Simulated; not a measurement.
# Straining Cs2AgBiF6 (Fm-3m): density functionals against G0W0, part 2 of 3

Wanted: gap changes of Cs2AgBiF6 (Fm-3m) under several strains (per length; ions relaxed at each).

A semilocal functional, HSE06 and G0W0, plane waves, PAW. Known limits of the many-body steps: not at the basis limit; d shell near the gap, gap tends to lie low; no spin-orbit coupling; coarse k mesh.

So far. Step 11 (Hydrostatic -3.0 %: PBE): The gap is 2.558 eV, as in the run before at this level. Step 12 (Hydrostatic -3.0 %: G0W0): Against the run with 2×2×2 mesh, 768 empty bands, screening to 140 eV, PAW set soft_1 files, the gap moves by +0.000 eV.

In doubt: one-shot GW on d or f shells is unsure (steps 16, 20), so the values of those runs are not to be relied on.

### 13. Hydrostatic -3.0 %: HSE06

This step: DFT, HSE06, plane waves, PAW; PAW set soft_1.

Contents of input.yaml:

```yaml
crystal:
  lattice:
    - [0.0, 4.5338473883, 4.5338473883]
    - [4.5338473883, 0.0, 4.5338473883]
    - [4.5338473883, 4.5338473883, 0.0]
  atoms:
    - { symbol: Cs, position: [0.75, 0.75, 0.75] }
    - { symbol: Cs, position: [0.25, 0.25, 0.25] }
    - { symbol: Ag, position: [0.5, 0.5, 0.5] }
    - { symbol: Bi, position: [0.0, 0.0, 0.0] }
    - { symbol: F, position: [0.7546679824, 0.2453320176, 0.2453320176] }
    - { symbol: F, position: [0.2453320176, 0.2453320176, 0.7546679824] }
    - { symbol: F, position: [0.2453320176, 0.7546679824, 0.7546679824] }
    - { symbol: F, position: [0.2453320176, 0.7546679824, 0.2453320176] }
    - { symbol: F, position: [0.7546679824, 0.2453320176, 0.7546679824] }
    - { symbol: F, position: [0.7546679824, 0.7546679824, 0.2453320176] }
kpoints:
  mp_grid: { grid: [2, 2, 2] }
  band_path:
    path:
      - [0.0, 0.0, 0.0]
      - [0.5, 0.0, 0.5]
      - [0.625, 0.25, 0.625]
      - [0.375, 0.375, 0.75]
      - [0.5, 0.5, 0.5]
      - [0.5, 0.25, 0.75]
      - [0.5, 0.4, 0.6]
    npoints: 1
hamiltonian:
  xc: hse06
  pseudopotentials: { kind: paw, paw: { folder: soft_1 } }
scf:
  occupations: { method: fixed }
  n_extra_bands: 7
output:
  eigenvalues: true
```

The run is started by

```console
$ dft run input.yaml --threads 2 --pin off --max-ram 92160MiB --backend cuda --events-out ev --progress --plain --runs-dir out --devices 1 --max-vram 13GiB
```

It took 25 s on 1 × NVIDIA H100 80GB HBM3 (shared by 6 runs) with 2 threads of AMD EPYC 7R13 (Zen 3), shared host; peak memory 1.1 GiB; 33 s of CPU time.

This step gave:

| Property | Result |
| --- | --- |
| gap | 4.111 eV |
| valence top at | X |
| conduction bottom at | L |
| least direct gap | 4.966 eV |

The gap stands +1.55 eV against PBE.

### 14. Uniaxial along z -3.0 %: relaxing the ions

This step: DFT, PBE, plane waves, PAW; PAW set soft_1.

The cell differs from the one that the last finished run ended in (a 6.412 → 6.512 Å, b 6.412 → 6.512 Å, c 6.412 → 6.610 Å, α 60.0 → 59.5°, β 60.0 → 59.5°, γ 60.0 → 61.0°).

Contents of input.yaml:

```yaml
crystal:
  lattice:
    - [0.0, 4.6740694725, 4.5338473883]
    - [4.6740694725, 0.0, 4.5338473883]
    - [4.6740694725, 4.6740694725, 0.0]
  atoms:
    - { symbol: Cs, position: [0.75, 0.75, 0.75] }
    - { symbol: Cs, position: [0.25, 0.25, 0.25] }
    - { symbol: Ag, position: [0.5, 0.5, 0.5] }
    - { symbol: Bi, position: [0.0, 0.0, 0.0] }
    - { symbol: F, position: [0.7581260763, 0.2418739237, 0.2418739237] }
    - { symbol: F, position: [0.2418739237, 0.2418739237, 0.7581260763] }
    - { symbol: F, position: [0.2418739237, 0.7581260763, 0.7581260763] }
    - { symbol: F, position: [0.2418739237, 0.7581260763, 0.2418739237] }
    - { symbol: F, position: [0.7581260763, 0.2418739237, 0.7581260763] }
    - { symbol: F, position: [0.7581260763, 0.7581260763, 0.2418739237] }
kpoints:
  mp_grid: { grid: [4, 4, 4] }
hamiltonian:
  xc: pbe
  pseudopotentials: { kind: paw, paw: { folder: soft_1 } }
scf:
  occupations: { method: fermi_dirac, width: 0.02 }
relax:
  f_tol: 0.01
```

Elapsed: 14 s, on 1 × NVIDIA H100 80GB HBM3 (shared by 6 runs) with 2 threads; peak memory 0.99 GiB; 20 s of CPU time.

Step by step:

```tsv
step	energy less that of the first step (eV)	largest force component (eV/Å)
1	0.0000	0.5318
2	-0.0200	0.0888
3	-0.0214	0.0019
4	-0.0214	0.0019
```

Forces are held to the 16 operations that the run works with; a distortion that breaks them can't arise in this run.

The atoms that moved most (Å):

```tsv
atom	dx	dy	dz	length
F6	0.000	0.000	0.042	0.042
F10	0.000	0.000	-0.042	0.042
F9	0.000	0.006	0.000	0.006
F7	0.006	0.000	0.000	0.006
F8	0.000	-0.006	0.000	0.006
F5	-0.006	0.000	0.000	0.006
```

### 15. Uniaxial along z -3.0 %: PBE

Contents of input.yaml:

```yaml
crystal:
  lattice:
    - [0.0, 4.6740694725, 4.5338473883]
    - [4.6740694725, 0.0, 4.5338473883]
    - [4.6740694725, 4.6740694725, 0.0]
  atoms:
    - { symbol: Cs, position: [0.75, 0.75, 0.75] }
    - { symbol: Cs, position: [0.25, 0.25, 0.25] }
    - { symbol: Ag, position: [0.5, 0.5, 0.5] }
    - { symbol: Bi, position: [0.0, 0.0, 0.0] }
    - { symbol: F, position: [0.7587160487, 0.2412839513, 0.2412839513] }
    - { symbol: F, position: [0.2464511744, 0.2464511744, 0.7535488256] }
    - { symbol: F, position: [0.2412839513, 0.7587160487, 0.7587160487] }
    - { symbol: F, position: [0.2412839513, 0.7587160487, 0.2412839513] }
    - { symbol: F, position: [0.7587160487, 0.2412839513, 0.7587160487] }
    - { symbol: F, position: [0.7535488256, 0.7535488256, 0.2464511744] }
kpoints:
  mp_grid: { grid: [4, 4, 4] }
  band_path:
    path:
      - [0.0, 0.0, 0.0]
      - [0.5, 0.0, 0.5]
      - [0.625, 0.25, 0.625]
      - [0.375, 0.375, 0.75]
      - [0.5, 0.5, 0.5]
      - [0.5, 0.25, 0.75]
      - [0.5, 0.4, 0.6]
    npoints: 1
hamiltonian:
  xc: pbe
  pseudopotentials: { kind: paw, paw: { folder: soft_1 } }
scf:
  occupations: { method: fermi_dirac, width: 0.02 }
  n_extra_bands: 7
output:
  eigenvalues: true
  forces: true
  stress: true
  write_density: true
  write_potential: true
  elf: true
  volumetric_format: npy
```

Elapsed: 9.3 s, on 1 × NVIDIA H100 80GB HBM3 (shared by 6 runs) with 2 threads; peak memory 1 GiB; 14 s of CPU time.

This step gave:

```yaml
pressure: 4.116 GPa
gap: 2.516 eV
valence_top_at: k = (-0.500, -0.500, 0.000)
conduction_bottom_at: L
least_direct_gap: 3.377 eV
```

The gap is indirect, with the least direct gap 0.86 eV higher. The pressure of 4 GPa says that this functional would expand the cell; it is kept.

### 16. Uniaxial along z -3.0 %: G0W0

This step: G0W0 on PBE, plane waves, PAW; PAW set soft_1.

input.yaml, the sections that differ from step 15:

```yaml
kpoints:
  mp_grid: { grid: [2, 2, 2] }
scf:
  occupations: { method: fixed }
gw:
  n_empty_bands: 768
  ecut_chi: 140
  qp_bands: [v3, c3]
  qp_kpoints: band_edges
  screening: { model: contour_deformation }
# crystal, hamiltonian: as in step 15
# output: removed
```

It took 19 s on 1 × NVIDIA H100 80GB HBM3 (shared by 6 runs) with 2 threads; peak memory 1.8 GiB.

This step gave:

```yaml
bands_summed: 815
rpa_eps_infinity_on_this_mesh_eigenvalues: 2.975, 2.975, 3.012
plane_waves_in_the_screening_matrix: 741
g0w0_gap_on_the_mesh: 4.538 eV
k_of_the_valence_top: -0.5, -0.5, 0
k_of_the_conduction_bottom: 0, 0, -0.5
starting_gap_on_the_mesh: 2.504 eV
least_direct_g0w0_gap_on_the_computed_points: 5.711 eV
```

The gap on the mesh goes from 2.50 eV to 4.54 eV, a correction of +2.03 eV. Between the two edge states, bare exchange in place of the xc potential would open the gap by 10.24 eV, and correlation takes back 8.21 eV.

### 17. Uniaxial along z -3.0 %: HSE06

This step: DFT, HSE06, plane waves, PAW; PAW set soft_1.

Changes to input.yaml since step 16:

```diff
@@ -18,4 +18,14 @@
   mp_grid: { grid: [2, 2, 2] }
+  band_path:
+    path:
+      - [0.0, 0.0, 0.0]
+      - [0.5, 0.0, 0.5]
+      - [0.625, 0.25, 0.625]
+      - [0.375, 0.375, 0.75]
+      - [0.5, 0.5, 0.5]
+      - [0.5, 0.25, 0.75]
+      - [0.5, 0.4, 0.6]
+    npoints: 1
 hamiltonian:
-  xc: pbe
+  xc: hse06
   pseudopotentials: { kind: paw, paw: { folder: soft_1 } }
@@ -23,7 +33,8 @@
   occupations: { method: fixed }
-gw:
-  n_empty_bands: 768
-  ecut_chi: 140
-  qp_bands: [v3, c3]
-  qp_kpoints: band_edges
-  screening: { model: contour_deformation }
+  n_extra_bands: 7
+output:
+  eigenvalues: true
+  write_density: true
+  write_potential: true
+  elf: true
+  volumetric_format: npy
```

Run time: 23 s. Hardware: 1 × NVIDIA H100 80GB HBM3 (shared by 6 runs) with 2 threads; peak memory 1.2 GiB; 32 s of CPU time.

This step gave:

```
gap                  : 4.096 eV
valence top at       : k = (-0.500, -0.500, 0.000)
conduction bottom at : L
least direct gap     : 5.062 eV
```

The gap stands +1.58 eV against PBE.

### 18. Biaxial in xy -4.0 %: relaxing the ions

This step: DFT, PBE, plane waves, PAW; PAW set soft_1.

The cell differs from the one that the last finished run ended in (a 6.512 → 6.479 Å, b 6.512 → 6.479 Å, c 6.610 → 6.346 Å, α 59.5 → 60.7°, β 59.5 → 60.7°, γ 61.0 → 58.6°).

Contents of input.yaml:

```yaml
crystal:
  lattice:
    - [0.0, 4.4871066936, 4.6740694725]
    - [4.4871066936, 0.0, 4.6740694725]
    - [4.4871066936, 4.4871066936, 0.0]
  atoms:
    - { symbol: Cs, position: [0.75, 0.75, 0.75] }
    - { symbol: Cs, position: [0.25, 0.25, 0.25] }
    - { symbol: Ag, position: [0.5, 0.5, 0.5] }
    - { symbol: Bi, position: [0.0, 0.0, 0.0] }
    - { symbol: F, position: [0.7581260763, 0.2418739237, 0.2418739237] }
    - { symbol: F, position: [0.2418739237, 0.2418739237, 0.7581260763] }
    - { symbol: F, position: [0.2418739237, 0.7581260763, 0.7581260763] }
    - { symbol: F, position: [0.2418739237, 0.7581260763, 0.2418739237] }
    - { symbol: F, position: [0.7581260763, 0.2418739237, 0.7581260763] }
    - { symbol: F, position: [0.7581260763, 0.7581260763, 0.2418739237] }
kpoints:
  mp_grid: { grid: [4, 4, 4] }
hamiltonian:
  xc: pbe
  pseudopotentials: { kind: paw, paw: { folder: soft_1 } }
scf:
  occupations: { method: fermi_dirac, width: 0.02 }
relax:
  f_tol: 0.01
```

Elapsed: 16 s, on 1 × NVIDIA H100 80GB HBM3 (shared by 6 runs) with 2 threads; peak memory 0.99 GiB.

The steps of the relaxation:

```tsv
step	energy less that of the first step (eV)	largest force component (eV/Å)
1	0.0000	0.7724
2	-0.0623	0.2081
3	-0.0671	0.0354
4	-0.0672	0.0021
```

The run keeps the 16 symmetry operations that it works with, so distortions that break them were not tested.

The atoms that moved most (Å):

```tsv
atom	dx	dy	dz	length
F8	0.000	0.045	0.000	0.045
F7	-0.045	0.000	0.000	0.045
F9	0.000	-0.045	0.000	0.045
F5	0.045	0.000	0.000	0.045
F6	0.000	0.000	-0.011	0.011
F10	0.000	0.000	0.011	0.011
```

### 19. Biaxial in xy -4.0 %: PBE

Contents of input.yaml:

```yaml
crystal:
  lattice:
    - [0.0, 4.4871066936, 4.6740694725]
    - [4.4871066936, 0.0, 4.6740694725]
    - [4.4871066936, 4.4871066936, 0.0]
  atoms:
    - { symbol: Cs, position: [0.75, 0.75, 0.75] }
    - { symbol: Cs, position: [0.25, 0.25, 0.25] }
    - { symbol: Ag, position: [0.5, 0.5, 0.5] }
    - { symbol: Bi, position: [0.0, 0.0, 0.0] }
    - { symbol: F, position: [0.7531430483, 0.2468569517, 0.2468569517] }
    - { symbol: F, position: [0.2407432083, 0.2407432083, 0.7592567917] }
    - { symbol: F, position: [0.2468569517, 0.7531430483, 0.7531430483] }
    - { symbol: F, position: [0.2468569517, 0.7531430483, 0.2468569517] }
    - { symbol: F, position: [0.7531430483, 0.2468569517, 0.7531430483] }
    - { symbol: F, position: [0.7592567917, 0.7592567917, 0.2407432083] }
kpoints:
  mp_grid: { grid: [4, 4, 4] }
  band_path:
    path:
      - [0.0, 0.0, 0.0]
      - [0.5, 0.0, 0.5]
      - [0.625, 0.25, 0.625]
      - [0.375, 0.375, 0.75]
      - [0.5, 0.5, 0.5]
      - [0.5, 0.25, 0.75]
      - [0.5, 0.4, 0.6]
    npoints: 1
hamiltonian:
  xc: pbe
  pseudopotentials: { kind: paw, paw: { folder: soft_1 } }
scf:
  occupations: { method: fermi_dirac, width: 0.02 }
  n_extra_bands: 7
output:
  eigenvalues: true
  forces: true
  stress: true
  write_density: true
  write_potential: true
  elf: true
  volumetric_format: npy
```

Wall time 14 s (1 × NVIDIA H100 80GB HBM3 (shared by 6 runs) with 2 threads); peak memory 1 GiB; 22 s of CPU time.

This step gave:

```yaml
pressure: 7.442 GPa
gap: 2.455 eV
valence_top_at: X
conduction_bottom_at: L
least_direct_gap: 3.353 eV
```

The gap is indirect, with the least direct gap 0.90 eV higher. The pressure of 7 GPa says that this functional would expand the cell; it is kept.

### 20. Biaxial in xy -4.0 %: G0W0

This step: G0W0 on PBE, plane waves, PAW; PAW set soft_1.

input.yaml, the sections that differ from step 19:

```yaml
kpoints:
  mp_grid: { grid: [2, 2, 2] }
scf:
  occupations: { method: fixed }
gw:
  n_empty_bands: 768
  ecut_chi: 140
  qp_bands: [v3, c3]
  qp_kpoints: band_edges
  screening: { model: contour_deformation }
# crystal, hamiltonian: as in step 19
# output: removed
```

Run time: 25 s. Hardware: 1 × NVIDIA H100 80GB HBM3 (shared by 6 runs) with 2 threads; peak memory 1.7 GiB.

This step gave:

| Item | Value |
| --- | --- |
| bands summed | 815 |
| RPA ε∞ on this mesh (eigenvalues) | 3.092, 3.169, 3.169 |
| plane waves in the screening matrix | 717 |
| G0W0 gap on the mesh | 4.392 eV |
| k of the valence top | 0, -0.5, -0.5 |
| k of the conduction bottom | 0, 0, -0.5 |
| starting gap on the mesh | 2.438 eV |
| least direct G0W0 gap on the computed points | 5.531 eV |

The gap on the mesh goes from 2.44 eV to 4.39 eV, a correction of +1.95 eV. Between the two edge states, bare exchange in place of the xc potential would open the gap by 10.25 eV, and correlation takes back 8.30 eV.

### 21. Biaxial in xy -4.0 %: HSE06

This step: DFT, HSE06, plane waves, PAW; PAW set soft_1.

Changes to input.yaml since step 20:

```diff
@@ -18,4 +18,14 @@
   mp_grid: { grid: [2, 2, 2] }
+  band_path:
+    path:
+      - [0.0, 0.0, 0.0]
+      - [0.5, 0.0, 0.5]
+      - [0.625, 0.25, 0.625]
+      - [0.375, 0.375, 0.75]
+      - [0.5, 0.5, 0.5]
+      - [0.5, 0.25, 0.75]
+      - [0.5, 0.4, 0.6]
+    npoints: 1
 hamiltonian:
-  xc: pbe
+  xc: hse06
   pseudopotentials: { kind: paw, paw: { folder: soft_1 } }
@@ -23,7 +33,4 @@
   occupations: { method: fixed }
-gw:
-  n_empty_bands: 768
-  ecut_chi: 140
-  qp_bands: [v3, c3]
-  qp_kpoints: band_edges
-  screening: { model: contour_deformation }
+  n_extra_bands: 7
+output:
+  eigenvalues: true
```

The job ended after 22 s (1 × NVIDIA H100 80GB HBM3 (shared by 6 runs) with 2 threads; peak memory 1.2 GiB).

Numbers from this step:

```yaml
gap: 4.009 eV
valence_top_at: X
conduction_bottom_at: L
least_direct_gap: 4.923 eV
```

The gap stands +1.55 eV against PBE.

### 22. Uniaxial along x +2.0 %: relaxing the ions

This step: DFT, PBE, plane waves, PAW; PAW set soft_1.

The cell differs from the one that the last finished run ended in (a 6.479 → 6.610 Å, b 6.479 → 6.677 Å, c 6.346 → 6.677 Å, α 60.7 → 59.3°, β 60.7 → 60.3°, γ 58.6 → 60.3°).

Contents of input.yaml:

```yaml
crystal:
  lattice:
    - [0.0, 4.6740694725, 4.6740694725]
    - [4.767550862, 0.0, 4.6740694725]
    - [4.767550862, 4.6740694725, 0.0]
  atoms:
    - { symbol: Cs, position: [0.75, 0.75, 0.75] }
    - { symbol: Cs, position: [0.25, 0.25, 0.25] }
    - { symbol: Ag, position: [0.5, 0.5, 0.5] }
    - { symbol: Bi, position: [0.0, 0.0, 0.0] }
    - { symbol: F, position: [0.7581260763, 0.2418739237, 0.2418739237] }
    - { symbol: F, position: [0.2418739237, 0.2418739237, 0.7581260763] }
    - { symbol: F, position: [0.2418739237, 0.7581260763, 0.7581260763] }
    - { symbol: F, position: [0.2418739237, 0.7581260763, 0.2418739237] }
    - { symbol: F, position: [0.7581260763, 0.2418739237, 0.7581260763] }
    - { symbol: F, position: [0.7581260763, 0.7581260763, 0.2418739237] }
kpoints:
  mp_grid: { grid: [4, 4, 4] }
hamiltonian:
  xc: pbe
  pseudopotentials: { kind: paw, paw: { folder: soft_1 } }
scf:
  occupations: { method: fermi_dirac, width: 0.02 }
relax:
  f_tol: 0.01
```

It took 8.6 s on 1 × NVIDIA H100 80GB HBM3 (shared by 6 runs) with 2 threads; peak memory 0.99 GiB; 12 s of CPU time.

Relaxation path:

```tsv
step	energy less that of the first step (eV)	largest force component (eV/Å)
1	0.0000	0.2698
2	-0.0083	0.0679
3	-0.0090	0.0048
4	-0.0090	0.0048
```

The run keeps the 16 symmetry operations that it works with, so distortions that break them were not tested.

The atoms that moved most (Å):

```tsv
atom	dx	dy	dz	length
F7	0.033	0.000	0.000	0.033
F5	-0.033	0.000	0.000	0.033
```

The relaxed structure:

```cif
data_structure
_symmetry_space_group_name_H-M 'P 1'
_symmetry_Int_Tables_number 1
_cell_length_a 6.6101
_cell_length_b 6.6766
_cell_length_c 6.6766
_cell_angle_alpha 59.343
_cell_angle_beta 60.329
_cell_angle_gamma 60.329
_cell_volume 208.31
loop_
_atom_site_label
_atom_site_type_symbol
_atom_site_fract_x
_atom_site_fract_y
_atom_site_fract_z
_atom_site_occupancy
Cs1 Cs 0.75000 0.75000 0.75000 1
Cs2 Cs 0.25000 0.25000 0.25000 1
Ag3 Ag 0.50000 0.50000 0.50000 1
Bi4 Bi 0.00000 0.00000 0.00000 1
F5 F 0.76157 0.23843 0.23843 1
F6 F 0.24224 0.24224 0.75776 1
F7 F 0.23843 0.76157 0.76157 1
F8 F 0.24224 0.75776 0.24224 1
F9 F 0.75776 0.24224 0.75776 1
F10 F 0.75776 0.75776 0.24224 1
```

(Part 2 of 3 ends here.)

[Paths, hosts, dates, memory and timing lines, banners, echoed tables and standing remarks are left out of the program output.]

[Logs are printed without paths, hosts, clocks, repeated set-up lines and the standing remarks that a program may print on its own settings, such as how far it seeks lower states.]

[Runs of the session that timed out or met a known fault of the program may be left out.]

[Cells called generated may have been cut or substituted from an entry of the Crystallography Open Database or the Materials Project.]

[Hosts, paths, dates, database ids (printed as entryN), source tags and the programs' standing remarks are cut or masked in the printed files.]
